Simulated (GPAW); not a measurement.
# A resonance of the Ti K edge of BaTiO3 (P4mm) against bond length

The cell was scaled uniformly, with the atoms at fixed fractional places, and the Ti K spectrum of atom 2 (1 O at 1.89 Å, 4 O at 2.00 Å and 1 O at 2.13 Å (distorted octahedral, site symmetry 4mm) at V × 1) was computed each time (GPAW, LDA, full core hole (charged cell), 10-atom cell with 5.7 Å between holes, 6×6×6 k points, dipole transitions, Gaussian full width 0.94 eV up to 4 eV, rising linearly to 3.5 eV at 25 eV). One of the maxima over 12 eV that can be followed through the series is drawn at random; its energy counts from each run's own zero, the lowest empty level, and is refined by a parabola through three grid points.

| volume | nearest distance R (Å) | maximum (eV) |
| --- | --- | --- |
| V × 0.94 | 1.854 | 20.21 |
| V × 0.97 | 1.873 | 19.93 |
| V × 1 | 1.892 | 19.64 |
| V × 1.03 | 1.911 | ? |
| V × 1.06 | 1.930 | 19.04 |

The database entry behind the starting cell differs from later determinations by our own check (c/a about 0.6 % short), so it need not match the best structure at ambient conditions.

**Question.** A scattering resonance should follow E = a + b/R². Fit this to the given rows and predict the maximum at V × 1.03.

With x = 1/R²: 0.29092, 0.28505, 0.27936 and 0.26846 Å⁻², mean 0.28095; the mean of E is 19.705 eV. Σ(x − x̄)(E − Ē) = 0.01437 and Σ(x − x̄)² = 0.0002747, so b = 52.3 eV Å² and a = 19.705 − 52.3 × 0.28095 = 5.01 eV. The line passes the given rows within 0.02 eV. At R = 1.911 Å, x = 0.27383 and E = 19.33 eV. The run gives 19.34 eV: the interpolation misses by -0.01 eV, against a total move of 1.17 eV over the series. The offset a shouldn't be read as the rule's energy origin: the zero itself moves with volume. Over so small a range of R any smooth trend fits this form. Quadrupole 1s→3d transitions, which feed the pre-edge, are not in the dipole spectrum. The holes are only 5.7 Å apart, so the shape is probably not converged with cell size; no larger cell was run here.

Wall times in the study that this comes from, which may hold more runs than are used here (GPAW, LDA, BaTiO3, cutoff 500 eV), all on 4 MPI ranks of Arm Neoverse V2, shared host:

| run | atoms | k-mesh | spectrum's k-mesh | empty bands | core hole | wall time |
| --- | --- | --- | --- | --- | --- | --- |
| SCF | 5 | 6×6×6 | – | – | – | 12 s |
| core-level spectrum | 10 | 4×4×4 | 6×6×6 | 90 | FCH | 2.1 min |
| core-level spectrum | 10 | 4×4×4 | 6×6×6 | 85 | FCH | 1.7 min |
| core-level spectrum | 10 | 4×4×4 | 6×6×6 | 87 | FCH | 2 min |
| core-level spectrum | 10 | 4×4×4 | 6×6×6 | 92 | FCH | 2.1 min |
| core-level spectrum | 10 | 4×4×4 | 6×6×6 | 94 | FCH | 2.2 min |

[Hosts, paths, dates, database ids (printed as entryN), source tags and the programs' standing remarks are cut or masked in the printed files.]

[Lists of maxima count a maximum above −3 eV only where it reaches 4 % of the highest in the window and stands out from its surroundings by 2 % of it (1.5 % where it reaches 55 %); shoulders and weaker maxima are passed over, and of the rest the first, up to two pre-edge ones and the few strongest are named.]
